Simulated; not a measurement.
## IrO2 (P4_2/mnm): Drude plasma energy along x against volume

The cell of IrO2 (P4_2/mnm) is scaled evenly and the response computed anew at each volume, on one mesh. The atoms keep their fractional positions. x, y and z are the Cartesian axes of the input cell.

It takes space group P4_2/mnm (No. 136, tetragonal). The conventional cell has a = 4.505 Å, b = 4.505 Å, c = 3.159 Å, α = 90.00°, β = 90.00°, γ = 90.00°. Ir on site a has 6 O at 1.96 to 2.00 Å as nearest neighbours. O on site f is surrounded by 3 Ir at 1.96 to 2.00 Å.

Method: PBE, independent particles, k-mesh 8×8×10 with interpolation inside its cells, Gaussian parameter 0.1 eV.

Launch of the response step: `dft run input.yaml --threads 4 --pin off --max-ram 8192MiB --backend cpu --events-out ev --progress --plain --runs-dir out`. The series took 14.5 min in all, on 4 threads of AMD EPYC (Zen 3) (shared host).

| V/V₀ | V (Å³, primitive cell) | Drude plasma energy along x (eV) |
| --- | --- | --- |
| 0.94 | 60.26 | ? |
| 0.96 | 61.54 | 4.334 |
| 0.98 | 62.82 | 4.244 |
| 1.00 | 64.11 | 4.158 |
| 1.02 | 65.39 | 4.074 |
| 1.04 | 66.67 | 3.994 |
| 1.06 | 67.95 | 3.916 |

For small changes the quantity should be close to linear in ln V.

Working, on the rows shown:

| x = ln(V/V₀) | y = Drude plasma energy along x |
| --- | --- |
| -0.040822 | 4.334 |
| -0.0202027 | 4.244 |
| 0 | 4.158 |
| 0.0198026 | 4.074 |
| 0.0392207 | 3.994 |
| 0.0582689 | 3.916 |

Means: x̄ = 0.0093779, ȳ = 4.12. Σ(x − x̄)(y − ȳ) = -0.02898, Σ(x − x̄)² = 0.006873. Slope = -0.02898 / 0.006873 = -4.217; intercept = ȳ − slope · x̄ = 4.1595. The line misses the rows shown by at most 0.0023 eV.

Predict the last column of the withheld row from the fit.

At x = -0.061875 the line gives y = 4.4205 eV. The run gave 4.427 eV, so the extrapolation is off by 0.0065 eV, 1.3 % of the range in the table.

Between the rows on either side of x = 0 the slope is (4.074 − 4.244) / (0.019803 − (-0.020203)) = -4.249. So d ln ωp/d ln V = -1.02; free electrons would give −0.50. The cell comes from an older database entry, whose edges can be off by a per cent or so. The values come from a sum over the points of one k-mesh and carry its error, which is largest for Fermi-surface quantities. Spin-orbit coupling is left out.
